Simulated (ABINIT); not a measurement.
An input for ABINIT 10.8.3 (FeS2 (Marcasite)):

```
acell 3*1.0 Angstrom
rprim 
  4.440000000000 0.000000000000 0.000000000000
  0.000000000000 5.390000000000 0.000000000000
  0.000000000000 0.000000000000 3.370000000000
ntypat 2
znucl 26 16
natom 6
typat 1 1 2 2 2 2
xred 
  0.000000000000 0.000000000000 0.000000000000
  0.500000000000 0.500000000000 0.500000000000
  0.203000000000 0.375000000000 0.000000000000
  0.297000000000 0.875000000000 0.500000000000
  0.797000000000 0.625000000000 0.000000000000
  0.703000000000 0.125000000000 0.500000000000
pp_dirpath "pseudos"
pseudos "Fe.upf, S.upf"
ecut 41
ngkpt 4 4 6
nshiftk 1
shiftk 0.11 0.21 0.31
kptopt 3
chksymbreak 0
istwfk *1
occopt 1
irdwfk 1
optdriver 99
bs_calctype 1
mbpt_sciss -0.041 eV
bs_loband 20
nband 36
bs_exchange_term 1
bs_coulomb_term 21
bs_coupling 0
bs_algorithm 2
bs_freq_mesh 0 7 0.05 eV
zcut 0.15 eV
ecuteps 3
ecutwfn 20.5
inclvkb 2
mdf_epsinf 19.45
irdden 1
bs_haydock_niter 300
bs_haydock_tol -0.02 0
indata_prefix "in"
outdata_prefix "out"
tmpdata_prefix "tmp"
```

The database entry behind the starting cell differs from later determinations by our own check (an axis about 0.6 % short against later determinations), so it need not match the best structure at ambient conditions.

```sh
OMP_NUM_THREADS=1 mpirun -n 8 abinit run.abi > log
```

Question: Estimate wall time and host memory on 8 MPI ranks of Intel Xeon 6975P-C (Granite Rapids), shared host.

It took 6.3 min; on shared hardware allow 3.2 min to 13 min. Peak host memory was 4.0 GiB.

The kernel grows as the square of the matrix size, and full diagonalisation as its cube.

[Paths, hosts, dates, memory and timing lines, banners, echoed tables and standing remarks are left out of the program output.]

[Logs are printed without paths, hosts, clocks, repeated set-up lines and the standing remarks that a program may print on its own settings, such as how far it seeks lower states.]

[Runs of the session that timed out or met a known fault of the program may be left out.]

[Hosts, paths, dates, database ids (printed as entryN), source tags and the programs' standing remarks are cut or masked in the printed files.]

[G0W0 gaps are taken among the corrected bands and points alone; a level outside them can change the order at an edge.]

[Where the unnamed code stands beside ABINIT at settings called matched, ABINIT's density can come from a denser mesh and the files from another edition; pairs whose starting gaps differed by over 0.03 eV were left out, so agreement reads better than it is.]
